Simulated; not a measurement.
## Where P_O puts its levels in the gap of SnO2 (P4_2/mnm)

Aim: at which Fermi levels does P_O in SnO2 (P4_2/mnm) change its charge? The model is a cell of 36 host atoms with 1 O taken out and 1 P put in.

Program: an electronic-structure code. Level of theory: place-levels on PBEsol runs: charge-transition levels and formation energies with image-charge correction and potential alignment at the atomic sites. Results are calculated unless marked as measured.

**Measured values to reproduce.**

“Effect of Cu F Co-doping on the Properties of AgSnO2 Contact” (2019, pmc:6679235) quotes from earlier work for SnO2, rutile (undoped SnO2, literature value): band gap (band gap of intrinsic SnO2, quoted experimental value) 3.6 eV [Literature value cited in passing in the theory part; measurement method, temperature and …].

### 1. Set-up

The cell holds 36 atoms: 12 Sn, 23 O and 1 P. Its edges and angles: a = 6.744 Å, b = 6.744 Å, c = 9.637 Å, α = 90.0°, β = 90.0°, γ = 90.0°. It derives from SnO2 (space group P4_2/mnm). Nearest the centre at fractional (0.500, 0.694, 0.500): P20 at 0.00 Å, Sn14 at 2.07 Å, Sn28 at 2.07 Å, Sn16 at 2.07 Å, O18 at 2.61 Å, O36 at 2.92 Å, O34 at 2.92 Å, O24 at 2.92 Å.

Screening for the image-charge correction: ε∞ = (4.59, 4.59, 4.90), ε0 = (13.49, 13.49, 10.42), computed on the host (DFPT, PBEsol).

The cell's shortest repeat is 6.7 Å.

### 2. Charge states

A transition level is the Fermi level at which two charge states cost the same, so each charge needs its own total energy, at its own relaxed structure.

Random displacements of about 0.05 Å break the site symmetry at the start, so that the relaxation can reach a distorted minimum if there is one. Forces are taken at one point at (¼, ¼, ¼). The cell holds 1 electron more than the neutral one, with a uniform background that keeps it neutral on the whole.

One state's input; the others differ in charge, spin, start and seed, and in occupations where the table says so.

The input, qm1.relax/input.yaml:

```yaml
crystal:
  lattice:
    - [4.76840094, 4.76840094, 0.0]
    - [-4.76840094, 4.76840094, 0.0]
    - [0.0, 0.0, 9.63728466]
  atoms:
    - { symbol: Sn, position: [0.0, 0.5, 0.16666667] }
    - { symbol: Sn, position: [0.5, 0.0, 0.16666667] }
    - { symbol: Sn, position: [0.0, 0.0, 0.0] }
    - { symbol: Sn, position: [0.5, 0.5, 0.0] }
    - { symbol: O, position: [0.0, 0.80625417, 0.16666667] }
    - { symbol: O, position: [0.5, 0.30625417, 0.16666667] }
    - { symbol: O, position: [0.0, 0.19374583, 0.16666667] }
    - { symbol: O, position: [0.5, 0.69374583, 0.16666667] }
    - { symbol: O, position: [0.30625417, 0.0, 0.0] }
    - { symbol: O, position: [0.80625417, 0.5, 0.0] }
    - { symbol: O, position: [0.19374583, 0.5, 0.0] }
    - { symbol: O, position: [0.69374583, 0.0, 0.0] }
    - { symbol: Sn, position: [0.0, 0.5, 0.5] }
    - { symbol: Sn, position: [0.5, 0.0, 0.5] }
    - { symbol: Sn, position: [0.0, 0.0, 0.33333333] }
    - { symbol: Sn, position: [0.5, 0.5, 0.33333333] }
    - { symbol: O, position: [0.0, 0.80625417, 0.5] }
    - { symbol: O, position: [0.5, 0.30625417, 0.5] }
    - { symbol: O, position: [0.0, 0.19374583, 0.5] }
    - { symbol: P, position: [0.5, 0.69374583, 0.5] }
    - { symbol: O, position: [0.30625417, 0.0, 0.33333333] }
    - { symbol: O, position: [0.80625417, 0.5, 0.33333333] }
    - { symbol: O, position: [0.19374583, 0.5, 0.33333333] }
    - { symbol: O, position: [0.69374583, 0.0, 0.33333333] }
    - { symbol: Sn, position: [0.0, 0.5, 0.83333333] }
    - { symbol: Sn, position: [0.5, 0.0, 0.83333333] }
    - { symbol: Sn, position: [0.0, 0.0, 0.66666667] }
    - { symbol: Sn, position: [0.5, 0.5, 0.66666667] }
    - { symbol: O, position: [0.0, 0.80625417, 0.83333333] }
    - { symbol: O, position: [0.5, 0.30625417, 0.83333333] }
    - { symbol: O, position: [0.0, 0.19374583, 0.83333333] }
    - { symbol: O, position: [0.5, 0.69374583, 0.83333333] }
    - { symbol: O, position: [0.30625417, 0.0, 0.66666667] }
    - { symbol: O, position: [0.80625417, 0.5, 0.66666667] }
    - { symbol: O, position: [0.19374583, 0.5, 0.66666667] }
    - { symbol: O, position: [0.69374583, 0.0, 0.66666667] }
  host:
    repeats: [1, 1, 3]
    atoms:
      - { symbol: Sn, position: [0.0, 0.5, 0.5] }
      - { symbol: Sn, position: [0.5, 0.0, 0.5] }
      # ... 10 more atoms of the perfect host
total_charge: -1
basis:
  ecutwfc: 420
  xc_grid: 2
hamiltonian:
  xc: pbesol
kpoints:
  mp_grid: { grid: [1, 1, 1], shift: [0.25, 0.25, 0.25] }
scf:
  occupations: { method: fixed }
  max_iter: 100
output:
  forces: true
  charged_corrections:
    epsilon: [4.59, 4.59, 4.9]
    static_epsilon: [13.49, 13.49, 10.42]
    defect_position: [0.5, 0.694028, 0.5]
relax:
  f_tol: 0.02
  max_steps: 80
  random_displacement: { amplitude: 0.05, seed: 5322 }
checkpoint:
  write: "../qm1.relax.run"
  compress: false
  write_wavefunctions: true
  write_every: 100000
```

Command:

```sh
> dft run input.yaml --threads 2 --pin off --max-ram 3768MiB --backend cpu --events-out ev --progress --plain --runs-dir out
```

The run of this state that the levels use, under PBEsol:

The input, qm1.point/input.yaml:

```yaml
crystal:
  checkpoint: "../qm1.relax.run"
  host: checkpoint
total_charge: -1
basis:
  ecutwfc: 420
  xc_grid: 2
hamiltonian:
  xc: pbesol
kpoints:
  mp_grid: { grid: [1, 1, 1], shift: [0.25, 0.25, 0.25] }
scf:
  occupations: { method: fixed }
  max_iter: 100
output:
  forces: true
  eigenvalues: true
  charged_corrections:
    epsilon: [4.59, 4.59, 4.9]
    static_epsilon: [13.49, 13.49, 10.42]
    defect_position: [0.5, 0.694028, 0.5]
  eigenstates: { localisation: true }
  populations: true
  band_densities: [{ bands: [v1, v1] }, { bands: [c1, c1] }]
  write_density: true
  write_potential: true
  volumetric_format: npy
checkpoint:
  read: "../qm1.relax.run"
  write: "../qm1.point.run"
  compress: false
  write_wavefunctions: false
  write_every: 100000
```

Relaxations under PBEsol at one point at (¼, ¼, ¼); times on 2 threads of Arm Neoverse V2, shared host:

```
charge  moment (μB)  occupations    outcome  steps  largest displacement against the far atoms (Å)     time
    −1            0        fixed  converged     12                                            0.81     71 s
     0            1        fixed  converged     10                                            0.75  2.4 min
```

Single points under PBEsol at one point at (¼, ¼, ¼); times on 2 threads of Arm Neoverse V2, shared host:

```
charge  moment (μB)  occupations    outcome   time
    −1            0        fixed  converged  7.2 s
     0            1        fixed  converged   22 s
```

Distances (Å) from P20 to the nearest atoms after relaxation with PBEsol:

```
charge  moment (μB)       1.       2.       3.      4.      5.      6.
    −1            0  Sn 2.32  Sn 2.38  Sn 2.38  O 2.74  O 2.76  O 2.77
     0            1  Sn 2.32  Sn 2.39  Sn 2.39  O 2.54  O 2.76  O 2.77
```

### 3. Placing the levels, PBEsol

A charged cell interacts with its images and the background, and its potential has another zero than the host's. place-levels removes the first by a point-charge model, screened by the static dielectric constant since the ions have relaxed around the charge, and the second by comparing potentials at atoms far from the defect.

The host is a run of the defect-free crystal in the same cutoffs, grids and k-points, so that basis and sampling errors cancel in part in the differences. The host is run in a cell of 12 atoms on a matching mesh. Its band edges are searched through the zone by a band path, so the gap is smaller than, or equal to, that on the mesh. Chemical potentials are energies per atom of O (O2 molecule) and P (black phosphorus), run with the same functional and cutoff.

The input, levels.point.yaml:

```yaml
host:
  run: host.point.run
states: [qm1.point.run, q0_M1.point.run]
geometry_from:
  qm1.point.run: qm1.relax.run
  q0_M1.point.run: q0_M1.relax.run
  host.point.run: host.relax.run
chemical_potentials:
  O:
    energy: -558.282649
    dataset: "<sha256 of the dataset>"
  P:
    energy: -740.035931
    dataset: <sha256 of the dataset>
```

Command:

```sh
> dft place-levels levels.point.yaml -- --threads 2 --pin off --max-ram 3768MiB
```

Numbers of over 12 decimals in the logs are rounded to 6 here.

Log:

```text
(0/-1) 1.213 eV above the valence edge (+1.411 eV without the band-filling correction), in the conduction band
formation energy of charge 0: +6.687 eV with the Fermi level at the valence edge
formation energy of charge -1: +7.899 eV with the Fermi level at the valence edge
  edges by pbesol, gap 0.921 eV; the host is sampled to repeats of 9.54 Å
  the defect's cells are sampled to repeats of 9.54 Å, like sampling
  charge 0: +0.000 eV for its dipole among its images, +0.000 omitted
  charge -1: -85022.9830 eV with its correction of -0.196 eV, at epsilon [13.49, 13.49, 10.42], aligned at sites: +0.3941 eV, mean over 21 atomic sites at or beyond 3.37 Å from the host's site at [0.5000, 0.6937, 0.5000] by the defect at [0.5000, 0.6940, [...]
  of states[1] (q0_M1.point.run): its alignment with the host at atomic sites is doubtful: the mean over the far sites moves by -0.2093 eV from their farther parts to their nearer, more than 0.05 eV. [...]
  of states[0] (qm1.point.run): how wide its charge is, is not read beside other atoms or cores, and a band state would take no correction. [...]
```

Run time: 0.1 s. Hardware: 2 threads of Arm Neoverse V2, shared host.

Under PBEsol the gap is 0.92 eV, (0/−1) 1.21 (outside the gap) (with band filling) eV.

Levels between the charges placed, in eV above the valence top:

```
        gap (eV)  (0/−1)
PBEsol      0.92    1.21
```

Corrections by state:

```
charge  moment (μB)  image terms and alignment (eV)  band filling (eV)                                  ε used  over the lowest of its charge, as the program ranks them, band filling apart (eV)
     0          1.0                           0.000                  -                                       -                                                                              0.000
    −1          0.0                          -0.196             -0.199  principal values (10.42, 13.49, 13.49)                                                                              0.000
```

From the program's caveats on the states, each cut to its opening words:

- charge 0 (1 μB): its alignment with the host at atomic sites is doubtful: the mean over the far sites moves by -0.2093 eV from their farther parts to their nearer, more than [...]
- charge 0 (1 μB): its sublattices stand up to 0.1004 Å off the host's, which by the two runs' forces adds about +0.02 eV to its energy against the host's, and moves the band [...]
- charge −1: how wide its charge is, is not read beside other atoms or cores, and a band state would take no correction
- charge −1: a band-filling correction moves a carrier to the host's band edge, which changes its energy by -0.199 eV
- charge −1: its alignment with the host at atomic sites is doubtful: the mean over the far sites moves by -0.1922 eV from their farther parts to their nearer, more than [...]
- charge −1: its sublattices stand up to 0.0858 Å off the host's, which by the two runs' forces adds about +0.01 eV to its energy against the host's, and moves the band [...]
- charge −1: its displacements don't fall off away from the defect: farther atoms stand 0.051 Å off the host's places

The host's formation energy from the elements is -1.739 eV per atom; it sets how far the chemical potentials can move.

Formation energies (eV), O-rich (Δμ(O) = 0.00 eV, Δμ(Sn) = -5.22 eV, Δμ(P) = 0.00 eV):

```
charge  Fermi level at the valence top  at the conduction bottom
     0                            6.69                      6.69
    −1                            7.90                      6.98
```

Formation energies (eV), Sn-rich (Δμ(Sn) = 0.00 eV, Δμ(O) = -2.61 eV, Δμ(P) = 0.00 eV):

```
charge  Fermi level at the valence top  at the conduction bottom
     0                            4.08                      4.08
    −1                            5.29                      4.37
```

### 4. Levels against the band edges, r2SCAN

r2SCAN on the same structure is run to see how far the result rests on the functional, though not on the errors that semilocal functionals share.

qm1.r2scan/input.yaml, as its differences from qm1.point/input.yaml of step 2:

```diff
@@ -5,6 +5,6 @@
 basis:
-  ecutwfc: 420
+  ecutwfc: 500
   xc_grid: 2
 hamiltonian:
-  xc: pbesol
+  xc: r2scan
 kpoints:
@@ -12,3 +12,3 @@
 scf:
-  occupations: { method: fixed }
+  occupations: { method: fermi_dirac, width: 0.01 }
   max_iter: 100
@@ -27,5 +27,5 @@
   volumetric_format: npy
+  elf: true
 checkpoint:
-  read: "../qm1.relax.run"
-  write: "../qm1.point.run"
+  write: "../qm1.r2scan.run"
   compress: false
```

It took 23 s on 2 threads; peak memory 0.95 GiB.

The input, levels.r2scan.yaml:

```yaml
host:
  run: host.r2scan.run
states: [qm1.r2scan.run, q0_M1.r2scan.run]
geometry_from:
  qm1.r2scan.run: qm1.relax.run
  q0_M1.r2scan.run: q0_M1.relax.run
  host.r2scan.run: host.relax.run
chemical_potentials:
  O:
    energy: -565.983079
    dataset: "<sha256 of the dataset>"
  P:
    energy: -759.163824
    dataset: <sha256 of the dataset>
```

Command:

```sh
> dft place-levels levels.r2scan.yaml -- --threads 2 --pin off --max-ram 3768MiB
```

Log:

```text
(0/-1) 1.825 eV above the valence edge, in the conduction band
formation energy of charge 0: +7.218 eV with the Fermi level at the valence edge
formation energy of charge -1: +9.043 eV with the Fermi level at the valence edge
  edges by r2scan, gap 1.684 eV; the host is sampled to repeats of 9.54 Å
[... the lines on each state left out ...]
```

Run time: 0.11 s. Hardware: 2 threads.

Under r2SCAN the gap is 1.68 eV, (0/−1) 1.83 (outside the gap) eV; the stage before (PBEsol) gave a gap of 0.92 eV and levels within 0.61 eV of these.

### 5. The ladder

Levels between neighbouring charges, in eV above each run's own valence top:

```
                                        gap (eV)  (0/−1)  CPU time a state at this stage (restarts are quicker than cold starts)
                     PBEsol, (¼, ¼, ¼)      0.92    1.21                                                                    28 s
r2SCAN on PBEsol structures, (¼, ¼, ¼)      1.68    1.83                                                                    92 s
```

### 6. Results

- gap of the host: 0.92 eV (PBEsol)
- level (0/minus 1): 1.21 eV above the valence top, past the conduction bottom (1.41 eV above the valence top without the band-filling term)
- lowest of the charges placed, just above the valence top (0.02 eV): 0
- lowest of the charges placed, just below the conduction bottom (0.02 eV): 0
- lowest formation energy at mid-gap of the charges run, O-rich: 6.69 eV
- lowest formation energy at mid-gap of the charges run, Sn-rich: 4.08 eV

Of the charges placed (−1 and 0), 0 is the lowest from 0.02 eV above the valence top to 0.02 eV below the conduction bottom, a gap of 0.92 eV. Charges above 0 were not placed, so these runs say nothing of levels that involve them. States placed: 0 at 1 μB; −1 at 0 μB. Other spin states or structures, where not listed, weren't placed. The program finds carriers beyond a band edge of the host and adds a band-filling term at charge −1 (-0.20 eV); steps to such a charge show no bound level, and a defect level inside a band would be read the same way. P is taken at its element; compounds, which aren't counted here, bound the chemical potentials and would shift these formation energies. The program doubts the alignment of potentials for at least one state, a sign that the cell is small. What this leaves open: one k-point off the zone centre stands for the whole zone; the images are only 6.7 Å apart; PBEsol makes the gap too small and tends to spread out bound carriers; where a gas molecule sets a chemical potential or the host's formation energy, its binding is uncorrected; spin–orbit coupling, which can matter with heavy atoms, is left out.

Calculation against experiment:

| quantity | measured | PBEsol | r2SCAN |
| --- | --- | --- | --- |
| band gap (least gap of the host) (eV) | 3.6 | 0.92 (-2.68 eV) | 1.68 (-1.92 eV) |

Measured values from pmc:6679235 (2019).

**Verdict.** For the band gap, of the levels listed nearest comes r2SCAN (-1.92 eV) and farthest PBEsol (-2.68 eV). Local and semilocal functionals usually give gaps below the measured ones. Spin-orbit coupling, left out here, can change the gap with such heavy elements. Zero-point and thermal motion shift the measured gap.

[Logs are printed without paths, hosts, clocks, repeated set-up lines and the standing remarks that a program may print on its own settings, such as how far it seeks lower states.]

[Hosts, paths, dates, database ids (printed as entryN), source tags and the programs' standing remarks are cut or masked in the printed files.]

[Where a table of states has a column of steps, it counts the stored structures, which are thinned; the runs took as many ionic steps or more.]

[A defect's name tells the site on which it was built; relaxed atoms can leave that site.]

[For some hosts the program warned that the k-mesh of the response run may be too coarse for force constants and the static dielectric constant; such warnings are not shown here.]
